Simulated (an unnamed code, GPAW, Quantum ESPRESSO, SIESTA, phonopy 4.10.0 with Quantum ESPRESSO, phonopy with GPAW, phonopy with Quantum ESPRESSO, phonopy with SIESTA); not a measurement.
**MgO (Periclase): bases and programs for finite displacements**

Aim: the phonons of MgO (Periclase) from the forces of several programs and bases.

Calculated with Quantum ESPRESSO 7.5; DFT PBE, plane waves, GBRV ultrasoft pseudopotentials (first level).

The database entry behind the starting cell differs from later determinations by our own check (about 0.1 % long), so it need not match the best structure at ambient conditions.

## 1. Set-up

Symmetry: Fm-3m, No. 225, cubic system. Conventional cell: a = 4.217 Å, b = 4.217 Å, c = 4.217 Å, α = 90.00°, β = 90.00°, γ = 90.00°. Nearest to Mg lie 6 O at 2.11 Å. Nearest to O lie 6 Mg at 2.11 Å. Farther neighbours and most contacts between anions are not listed.

As a file:

```cif
data_structure
_symmetry_space_group_name_H-M 'P 1'
_symmetry_Int_Tables_number 1
_cell_length_a 2.9819
_cell_length_b 2.9819
_cell_length_c 2.9819
_cell_angle_alpha 60.000
_cell_angle_beta 60.000
_cell_angle_gamma 60.000
_cell_volume 18.75
loop_
_atom_site_label
_atom_site_type_symbol
_atom_site_fract_x
_atom_site_fract_y
_atom_site_fract_z
_atom_site_occupancy
Mg1 Mg 0.00000 0.00000 0.00000 1
O2 O 0.50000 0.50000 0.50000 1
```

## 2. A first look

A cheap run with smearing and empty bands tells whether the crystal has a gap, which sets the smearing width and the k meshes later on.

This step: DFT PBE, scalar-relativistic, plane waves, PAW; PAW set soft_1 (unnamed code).

The input, input.yaml:

```yaml
crystal:
  lattice:
    - [-2.1085, 0.0, 2.1085]
    - [0.0, 2.1085, 2.1085]
    - [-2.1085, 2.1085, 0.0]
  atoms:
    - { symbol: Mg, position: [0.0, 0.0, 0.0] }
    - { symbol: O, position: [0.5, 0.5, 0.5] }
kpoints:
  mp_grid: { grid: [8, 8, 8] }
hamiltonian:
  xc: pbe
  pseudopotentials: { kind: paw, paw: { folder: soft_1 } }
scf:
  occupations: { method: gaussian, width: 0.1 }
output:
  forces: true
  stress: true
  eigenvalues: true
```

Launch:

```bash
$ dft run input.yaml --threads 4 --pin off --max-ram 9216MiB --backend cpu --events-out ev --progress --plain --runs-dir out
```

Numbers of over 12 decimals in the logs are rounded to 6 here.

Output:

```text
Engine: dft, aarch64-unknown-linux-gnu
Pseudopotentials: kind: paw
Pseudopotential: Mg, paw, valence charge 10, recommended cutoff 420 eV (normal), soft_1/Mg.paw
Pseudopotential: O, paw, valence charge 6, recommended cutoff 420 eV (normal), soft_1/O.paw
Functional definition: PBE
  parameter kappa = 0.804
  parameter beta = 0.066725
  exchange = pbe_x(kappa = kappa, mu = beta*pi^2/3)
  correlation = pbe_c(beta = beta)
Crystal: 2 atoms, lattice volume = 18.748 Å³
Basis set: ecut = 420 eV, 339 PW (Γ), exchange–correlation on 40×40×40 points (8 copies of the dense FFT grid, shifted against one another)
Bands: 12, of which v1, the nominal top of the filled ones, is band 8 counted from 1 (7 counted from 0)
Symmetry: 48 space group operations
Space group: Fm-3m (ITA 225), of the structure as read, at distance tolerance 2.7e-5 Å
k-points: 29 of 512
Non-local potential: Mg, projectors of the file, l = 0: 3, l = 1: 2, l = 2: 1
[...]
E_aug_tail   = 0.000718  (compensation charges beyond the density's cutoff)
  E_ewald      = -1287.856876
  E_smearing   = -0.000000  (= −TS)
  E_closure    = -0.000000  (closes the sum)
  Σ components = -2494.133146   (vs F -2494.133146, Δ=0.00e0)
--- Forces (eV/Å), atoms counted from 1 ---
  atom   1  Mg     0.00000000     0.00000000     0.00000000
  atom   2  O     -0.00000000    -0.00000000     0.00000000
  max |Σ_I F_I| component: 9.25e-30 eV/Å
--- Stress (GPa, compression-positive) ---
        4.171879      -0.000000      -0.000000
        0.000000       4.171879       0.000000
        0.000000       0.000000       4.171879
  P = ⅓ Tr σ = 4.1719 GPa (41.719 kbar)
--- Band table (eV; the first three rows and the last of 29) ---
  k-point 0: bands = [... 4 lower, -9.2181, 8.0129, 8.0129, 8.0129, 12.7252, 23.8100, 23.8100, 23.8100]
  k-point 1: bands = [... 4 lower, -9.0504, 7.0637, 7.9113, 7.9113, 13.6374, 22.1263, 24.1641, 24.1641]
  k-point 2: bands = [... 4 lower, -8.6159, 5.3698, 7.6775, 7.6775, 15.0869, 20.5758, 24.6598, 24.6598]
  k-point 28: bands = [... 4 lower, -7.6261, 5.0941, 5.0941, 6.2572, 19.6498, 19.6498, 20.1492, 23.5167]
[key lines of the parts left out:]
SCF converged after 6 iterations
Free energy (F): -2494.133146 eV
Fermi energy:    10.370197 eV
```

Run time: 0.29 s. Hardware: 4 threads of Arm Neoverse V1, shared host; peak memory 0.27 GiB.

Numbers from this step:

```
pressure          : 4.172 GPa
gap on the k-mesh : 4.712 eV
volume per atom   : 9.374 Å³
```

A gap of 4.7 eV opens on this mesh, so the crystal is taken as an insulator; the start stands at 4.2 GPa.

## 3. Relaxing the cell, Quantum ESPRESSO PBE

A level has its own equilibrium cell, which is sought here; levels that aren't relaxed below take the first one's cell. Plane waves with GBRV ultrasoft potentials: the basis doesn't move with the atoms and converges with the cutoff.

This step: DFT PBE, plane waves, GBRV ultrasoft pseudopotentials (Quantum ESPRESSO 7.5).

The input, relax.py:

```python
import os
import numpy as np
from ase.io import read, write
from ase.calculators.espresso import Espresso, EspressoProfile
from ase.constraints import FixSymmetry
from ase.optimize import BFGS
from ase.filters import FrechetCellFilter

def calculator(label):
    return Espresso(profile=EspressoProfile(command='mpirun -n 4 pw.x -nk 4', pseudo_dir=os.path.abspath('pseudo')), directory=label,
                    pseudopotentials={'Mg': 'Mg.upf', 'O': 'O.upf'}, kpts=(8, 8, 8),
                    input_data=dict(ecutwfc=61.0, ecutrho=366.0, occupations='smearing', smearing='gaussian', degauss=0.002, conv_thr=1e-10,
                                    mixing_beta=0.7, electron_maxstep=200, tprnfor=True, tstress=True))

atoms = read('POSCAR')
atoms.set_constraint(FixSymmetry(atoms, symprec=1e-3))
atoms.calc = calculator('relax')
opt = BFGS(FrechetCellFilter(atoms), trajectory='relax.traj')
if not opt.run(fmax=0.002, steps=80):
    raise RuntimeError('relaxation not converged')
print('cell', atoms.cell.cellpar().round(4), 'volume per atom', round(atoms.get_volume() / len(atoms), 4))
```

The input, POSCAR:

```
Mg O 
 1.0000000000000000
    -2.1084999999999998    0.0000000000000000    2.1084999999999998
     0.0000000000000000    2.1084999999999998    2.1084999999999998
    -2.1084999999999998    2.1084999999999998    0.0000000000000000
 Mg  O  
   1   1
Direct
 -0.0000000000000000  0.0000000000000000 -0.0000000000000000
  0.5000000000000000  0.5000000000000000  0.5000000000000000
```

Launch:

```bash
$ python relax.py
```

Output:

```text
[clock times left out]
Step          Energy          fmax
BFGS:    0    -2147.983467        0.248924
BFGS:    1    -2147.985914        0.198564
BFGS:    2    -2147.990313        0.005302
BFGS:    3    -2147.990321        0.000115
cell [ 3.0088  3.0088  3.0088 60.     60.     60.    ] volume per atom 9.6299
```

The steps of the relaxation:

```tsv
step	energy less that of the first step (eV)	volume (Å³)
1	0.0000	18.75
2	-0.0024	18.85
3	-0.0068	19.25
4	-0.0069	19.26
```

```tsv
conventional cell, symmetrised	before	after	change
a (Å)	4.217	4.255	+0.9 %
b (Å)	4.217	4.255	+0.9 %
c (Å)	4.217	4.255	+0.9 %
volume (Å³/atom)	9.37	9.63	+2.7 %
```

The relaxed structure:

```
Mg O
1.0
    -2.12752    0.00000    2.12752
     0.00000    2.12752    2.12752
    -2.12752    2.12752    0.00000
Mg O
1 1
Direct
  0.00000 0.00000 0.00000
  0.50000 0.50000 0.50000
```

Worked out from the results:

* volume per atom: 9.630 Å³

The cutoff is raised for this step, since the stress converges more slowly than the forces and a low one would shrink the cell.

## 4. Forces on displaced supercells, Quantum ESPRESSO PBE (own cell)

Moving one atom of a 2×2×2 supercell by 0.02 Å and reading all forces gives a row of force constants; symmetry keeps the number of cells small.

The input, forces.py:

```python
import os
import numpy as np
from ase.io import read, write
from ase.calculators.espresso import Espresso, EspressoProfile
from glob import glob

def calculator(label):
    return Espresso(profile=EspressoProfile(command='mpirun -n 4 pw.x -nk 4', pseudo_dir=os.path.abspath('pseudo')), directory=label,
                    pseudopotentials={'Mg': 'Mg.upf', 'O': 'O.upf'}, kpts=(4, 4, 4),
                    input_data=dict(ecutwfc=45.0, ecutrho=270.0, occupations='smearing', smearing='gaussian', degauss=0.002, conv_thr=1e-10,
                                    mixing_beta=0.7, electron_maxstep=200, tprnfor=True, tstress=False))

forces = []
for name in sorted(glob('POSCAR-*')):
    atoms = read(name, format='vasp')
    atoms.calc = calculator(name.replace('POSCAR', 'disp'))
    forces.append(atoms.get_forces())
    print(name, 'energy', round(atoms.get_potential_energy(), 6), 'eV  largest force', round(float(abs(forces[-1]).max()), 5), 'eV/A', flush=True)
np.save('forces.npy', np.array(forces))
```

The input, POSCAR:

```
Mg O 
 1.0000000000000000
    -2.1275214999999998    0.0000000000000000    2.1275214999999998
     0.0000000000000000    2.1275214999999998    2.1275214999999998
    -2.1275214999999998    2.1275214999999998    0.0000000000000000
 Mg  O  
   1   1
Direct
 -0.0000000000000000  0.0000000000000000 -0.0000000000000000
  0.5000000000000000  0.5000000000000000  0.5000000000000000
```

The input, displace.py:

```python
import phonopy
from phonopy.interface.calculator import read_crystal_structure, write_supercells_with_displacements

cell, info = read_crystal_structure('POSCAR', interface_mode='vasp')
ph = phonopy.Phonopy(cell, supercell_matrix=[2, 2, 2], primitive_matrix='P')
ph.generate_displacements(distance=0.02)
write_supercells_with_displacements('vasp', ph.supercell, ph.supercells_with_displacements)
ph.save('phonopy_disp.yaml')
print(len(ph.supercells_with_displacements), 'displaced supercells of', len(ph.supercell), 'atoms')
```

Launch:

```bash
$ python displace.py
$ python forces.py
```

Output:

```text
POSCAR-001 energy -17183.832215 eV  largest force 0.14943 eV/A
POSCAR-002 energy -17183.832286 eV  largest force 0.1444 eV/A
```

The largest force component is 0.15 eV/Å. The forces are taken at 45 Ry, well under the cutoff of the relaxation, so they carry a larger basis error.

## 5. Force constants by phonopy, Quantum ESPRESSO PBE (own cell)

Forces over shifts give the constants, symmetry fills in the rest, and the drift of the forces is removed so that the acoustic modes vanish at Γ. Only wavevectors that fit the supercell are exact.

The input, phonons.py:

```python
import numpy as np
import phonopy

ph = phonopy.load('phonopy_disp.yaml', produce_fc=False, is_nac=False)
f = np.load('forces.npy')
ph.forces = f - f.mean(axis=1, keepdims=True)
ph.produce_force_constants()
ph.symmetrize_force_constants()
ph.run_mesh([2, 2, 2], is_gamma_center=True)
for q, w, x in zip(ph.mesh.qpoints, ph.mesh.weights, ph.mesh.frequencies):
    print('q', np.round(q, 4), 'weight', w, 'THz', np.round(x, 3))
ph.run_mesh([15, 15, 15], is_gamma_center=True)
ph.run_thermal_properties(temperatures=[100, 300], cutoff_frequency=0.05)
for t, F, S, C in zip(*ph.thermal_properties.thermal_properties):
    print(f'T {t:.0f} K  F {F:.3f} kJ/mol  S {S:.3f} J/K/mol  Cv {C:.3f} J/K/mol')
```

Launch:

```bash
$ python phonons.py
```

Output:

```text
q [0. 0. 0.] weight 1 THz [-0.    0.    0.   10.97 10.97 10.97]
q [-0.5  0.   0. ] weight 4 THz [ 7.739  7.739 10.152 10.152 15.8   16.44 ]
q [-0.5 -0.5  0. ] weight 3 THz [ 8.368  8.368 12.003 12.575 12.575 15.787]
T 100 K  F 13.194 kJ/mol  S 3.119 J/K/mol  Cv 9.186 J/K/mol
T 300 K  F 9.981 kJ/mol  S 29.700 J/K/mol  Cv 38.337 J/K/mol
```

Worked out from the results:

| Item | Value |
| --- | --- |
| share of modes beyond 3i cm⁻¹ on the dense interpolated mesh | 0 |
| lowest frequency on the path | 0 cm⁻¹ |
| highest optical zone-centre mode (no LO-TO term) | 365.9 cm⁻¹ |
| lowest optical zone-centre mode | 365.9 cm⁻¹ |
| lowest mode on the q mesh (acoustic ones at the zone centre apart) | 258.1 cm⁻¹ |

No LO-TO term; unit eigenvectors of the mass-weighted matrix. The modes at Γ (shares of kinetic energy by element, %):

```tsv
mode	frequency (cm⁻¹)	symmetry	Mg %	O %
1	0.0	T1u	60	40
2	0.0	T1u	60	40
3	0.0	T1u	60	40
4	365.9	T1u	40	60
5	365.9	T1u	40	60
6	365.9	T1u	40	60
```

Displacements in mode 4 (365.9 cm⁻¹), the largest set to 1:
```
Mg1  0.00  0.00 -0.66
O2   0.00  0.00  1.00
```

Frequencies (cm⁻¹) at each irreducible wavevector; negative means imaginary. Frequencies by wavevector:

```tsv
q (fractions)	star	mode 1	mode 2	mode 3	mode 4	mode 5	mode 6
0 0 0	1	0	0	0	365.9	365.9	365.9
-0.5 0 0	4	258.1	258.1	338.6	338.6	527	548.4
-0.5 -0.5 0	3	279.1	279.1	400.4	419.5	419.5	526.6
```

Phonopy, no LO-TO term. Phonon branches along the path, in cm⁻¹:

```tsv
point	branch 1	branch 2	branch 3	branch 4	branch 5	branch 6
Γ	0	0	0	366	366	366
halfway	226	226	318	397	397	447
X	279	279	400	420	420	527
halfway	277	311	399	411	433	518
U	269	377	387	393	461	496
jump to K	269	377	387	393	461	496
halfway	170	267	345	381	410	478
Γ	0	0	0	366	366	366
halfway	166	166	359	361	361	477
L	258	258	339	339	527	548
halfway	267	319	364	409	472	519
W	322	371	371	406	472	472
halfway	300	315	397	414	435	511
X	279	279	400	420	420	527
```

The phonon branches as a text plot (rows in cm⁻¹):

```
    537 |            *                         *******          *
    514 |          ** ***                     * * *** *      ***
    491 |        **      *******             *       * ***  *
    468 |       *         ***   **          *  *      *  ***
    446 |      *        **   **   *        *  *        **   **
    423 |     *   ******    * **          *            **    ****
    400 |   ****** *********    ** *     *   *       ** *********
    377 |*****   **      ****   * *******              *  ***
    354 |       *           *********** *********  ******* **
    331 |               *     *  *               ***      ** *
    308 |      *       *       *           *         **  *  ***
    286 |     *    ******         *                 *  **     ***
    263 |        **      ****   *         *      ******
    240 |    *  *            *                 **
    217 |      *              *  * *          *
    194 |     *                *  *      *   *
    171 |   **                  *           *
    149 |                        * **      *
    126 |  **                           * *
    103 |                         * *
     80 |  *                       * **  *
     57 | *                         *** *
     34 | *                          **
     11 |*                             *
         Γ           X  U|K            Γ         L        W     X
```

Phonopy on the run's constants, 21x21x21 mesh, Gaussian sigma 4.2 cm-1. Table of phonon density of states by wavenumber; read off at these points; values in 1/cm⁻¹/cell:

```tsv
wavenumber (cm⁻¹)	Mg	O
-10.0	0	0
0.0	2.0e-5	1.0e-5
10.0	0	0
20.0	0	0
30.0	7.3e-5	4.6e-5
40.0	9.4e-5	6.0e-5
50.0	8.7e-5	5.7e-5
60.0	9.5e-5	5.3e-5
70.0	4.6e-4	2.9e-4
80.0	3.7e-4	2.3e-4
90.0	2.8e-4	1.6e-4
100.0	7.1e-4	4.1e-4
110.0	7.1e-4	4.2e-4
120.0	7.1e-4	3.9e-4
130.0	0.00133	7.2e-4
140.0	0.00131	6.9e-4
150.0	0.00135	6.8e-4
160.0	0.00182	8.2e-4
170.0	0.00197	9.3e-4
180.0	0.00270	0.00115
190.0	0.00316	0.00122
200.0	0.00339	0.00122
210.0	0.00478	0.00152
220.0	0.00499	0.00141
230.0	0.00712	0.00175
240.0	0.00867	0.00182
250.0	0.0128	0.00180
260.0	0.0189	0.00191
265.8	0.0201	0.00234
270.0	0.0191	0.00231
280.0	0.0164	0.00219
290.0	0.0113	0.00153
300.0	0.00944	0.00112
310.0	0.00754	9.7e-4
317.3	0.00927	0.00125
320.0	0.00824	0.00118
330.0	0.00712	0.00103
340.0	0.00742	0.00745
350.0	0.00920	0.0187
354.1	0.00932	0.0198
360.0	0.0101	0.0188
361.4	0.0103	0.0187
370.0	0.00858	0.0190
380.0	0.00794	0.0181
390.0	0.0114	0.0189
398.2	0.0147	0.0164
400.0	0.0138	0.0165
410.0	0.0123	0.0173
420.0	0.00964	0.0134
430.0	0.00893	0.0106
440.0	0.00724	0.00877
450.0	0.00713	0.00984
460.0	0.00597	0.00761
470.0	0.00471	0.00523
480.0	0.00431	0.00663
490.0	0.00413	0.0139
500.0	0.00384	0.0207
510.0	0.00275	0.0174
520.0	0.00192	0.0102
530.0	8.4e-4	0.00585
540.0	4.1e-4	0.00368
550.0	7.4e-5	9.2e-4
560.0	0	1.0e-5
570.0	0	0
```

The lowest mode on the 2×2×2 mesh, acoustic ones at Γ apart, lies at 258 cm⁻¹.

## 6. The level's own cell, SIESTA PBE DZ

A level has its own equilibrium cell, which is sought here; levels that aren't relaxed below take the first one's cell. Strictly confined atomic orbitals (DZ) keep the basis small; forces then carry an error of the basis and a ripple from the real-space grid.

This step: DFT PBE, numerical atomic orbitals (DZ), PseudoDojo norm-conserving pseudopotentials converted to PSML (SIESTA 5.4.2).

The input, relax.py:

```python
import os
import numpy as np
from ase.io import read, write
from ase.units import Rydberg
from ase.calculators.siesta import Siesta
from ase.calculators.siesta.parameters import Species
from ase.constraints import FixSymmetry
from ase.optimize import BFGS
from ase.filters import FrechetCellFilter

def calculator(label):
    return Siesta(label='siesta', directory=label, command='mpirun -n 4 siesta < PREFIX.fdf > PREFIX.out', xc='PBE', basis_set='DZ',
                  energy_shift=0.005 * Rydberg, mesh_cutoff=800 * Rydberg, spin='non-polarized', pseudo_path=os.path.abspath('pseudo'), symlink_pseudos=True,
                  species=[Species(symbol=e, basis_set='DZ', pseudopotential=e + '.psml') for e in ['Mg', 'O']],
                  fdf_arguments={'kgrid.MonkhorstPack': ['8 0 0 0.0', '0 8 0 0.0', '0 0 8 0.0'], 'SCF.DM.Tolerance': 1e-6, 'MaxSCFIterations': 200, 'SCF.MustConverge': True,
                                 'ElectronicTemperature': '0.01 eV', 'SCF.Mixer.Weight': 0.2, 'SCF.Mixer.History': 8, 'Diag.ParallelOverK': True,
                                 'Grid.CellSampling': ['0.5 0.5 0.0', '0.5 0.0 0.5', '0.0 0.5 0.5']})

atoms = read('POSCAR')
atoms.set_constraint(FixSymmetry(atoms, symprec=1e-3))
atoms.calc = calculator('relax')
opt = BFGS(FrechetCellFilter(atoms), trajectory='relax.traj')
if not opt.run(fmax=0.002, steps=80):
    raise RuntimeError('relaxation not converged')
print('cell', atoms.cell.cellpar().round(4), 'volume per atom', round(atoms.get_volume() / len(atoms), 4))
```

POSCAR is that of step 4.

Launch:

```bash
$ python relax.py
```

Output:

```text
[clock times left out]
Step          Energy          fmax
BFGS:    0    -2068.298697        0.369865
BFGS:    1    -2068.303934        0.290785
BFGS:    2    -2068.311548        0.045371
BFGS:    3    -2068.311709        0.004513
BFGS:    4    -2068.311712        0.000015
cell [ 2.9754  2.9754  2.9754 60.     60.     60.    ] volume per atom 9.3127
```

The steps of the relaxation:

```tsv
step	energy less that of the first step (eV)	volume (Å³)
1	0.0000	19.26
2	-0.0052	19.11
3	-0.0129	18.56
4	-0.0130	18.63
5	-0.0130	18.63
```

```tsv
conventional cell, symmetrised	before	after	change
a (Å)	4.255	4.208	-1.1 %
b (Å)	4.255	4.208	-1.1 %
c (Å)	4.255	4.208	-1.1 %
volume (Å³/atom)	9.63	9.31	-3.3 %
```

The relaxed structure:

```xyz
2
Lattice="-2.1039 0.0000 2.1039 0.0000 2.1039 2.1039 -2.1039 2.1039 0.0000" Properties=species:S:1:pos:R:3 pbc="T T T"
Mg    0.0000    0.0000    0.0000
O    -2.1039    2.1039    2.1039
```

Worked out from the results:

```
volume per atom : 9.313 Å³
```

Its volume is 3.3 % below that of the first level.

## 7. Forces on displaced supercells, SIESTA PBE DZ (own cell)

The input, forces.py:

```python
import os
import numpy as np
from ase.io import read, write
from ase.units import Rydberg
from ase.calculators.siesta import Siesta
from ase.calculators.siesta.parameters import Species
from glob import glob

def calculator(label):
    return Siesta(label='siesta', directory=label, command='mpirun -n 4 siesta < PREFIX.fdf > PREFIX.out', xc='PBE', basis_set='DZ',
                  energy_shift=0.005 * Rydberg, mesh_cutoff=800 * Rydberg, spin='non-polarized', pseudo_path=os.path.abspath('pseudo'), symlink_pseudos=True,
                  species=[Species(symbol=e, basis_set='DZ', pseudopotential=e + '.psml') for e in ['Mg', 'O']],
                  fdf_arguments={'kgrid.MonkhorstPack': ['4 0 0 0.0', '0 4 0 0.0', '0 0 4 0.0'], 'SCF.DM.Tolerance': 1e-6, 'MaxSCFIterations': 200, 'SCF.MustConverge': True,
                                 'ElectronicTemperature': '0.01 eV', 'SCF.Mixer.Weight': 0.2, 'SCF.Mixer.History': 8, 'Diag.ParallelOverK': True,
                                 'Grid.CellSampling': ['0.5 0.5 0.0', '0.5 0.0 0.5', '0.0 0.5 0.5']})

forces = []
for name in sorted(glob('POSCAR-*')):
    atoms = read(name, format='vasp')
    atoms.calc = calculator(name.replace('POSCAR', 'disp'))
    forces.append(atoms.get_forces())
    print(name, 'energy', round(atoms.get_potential_energy(), 6), 'eV  largest force', round(float(abs(forces[-1]).max()), 5), 'eV/A', flush=True)
np.save('forces.npy', np.array(forces))
```

The input, POSCAR:

```
Mg O 
 1.0000000000000000
    -2.1039022000000003    0.0000000000000000    2.1039022000000003
     0.0000000000000000    2.1039022000000003    2.1039022000000003
    -2.1039022000000003    2.1039022000000003    0.0000000000000000
 Mg  O  
   1   1
Direct
 -0.0000000000000000  0.0000000000000000 -0.0000000000000000
  0.5000000000000000  0.5000000000000000  0.5000000000000000
```

displace.py is that of step 4.

Launch:

```bash
$ python displace.py
$ python forces.py
```

Output:

```text
POSCAR-001 energy -16546.492273 eV  largest force 0.24113 eV/A
POSCAR-002 energy -16546.492931 eV  largest force 0.19749 eV/A
```

Worked out from the results:

```yaml
net_force_left_over_by_displaced_cell: 0.00264, 4.00e-5 eV/Å
```

The largest force components lie between 0.20 and 0.24 eV/Å.

(Continued in part 2 of 2.)

[Host names and launcher messages were left out of these logs when they were recorded.]

[Logs are printed without paths, hosts, clocks, repeated set-up lines and the standing remarks that a program may print on its own settings, such as how far it seeks lower states.]

[Hosts, paths, dates, database ids (printed as entryN), source tags and the programs' standing remarks are cut or masked in the printed files.]
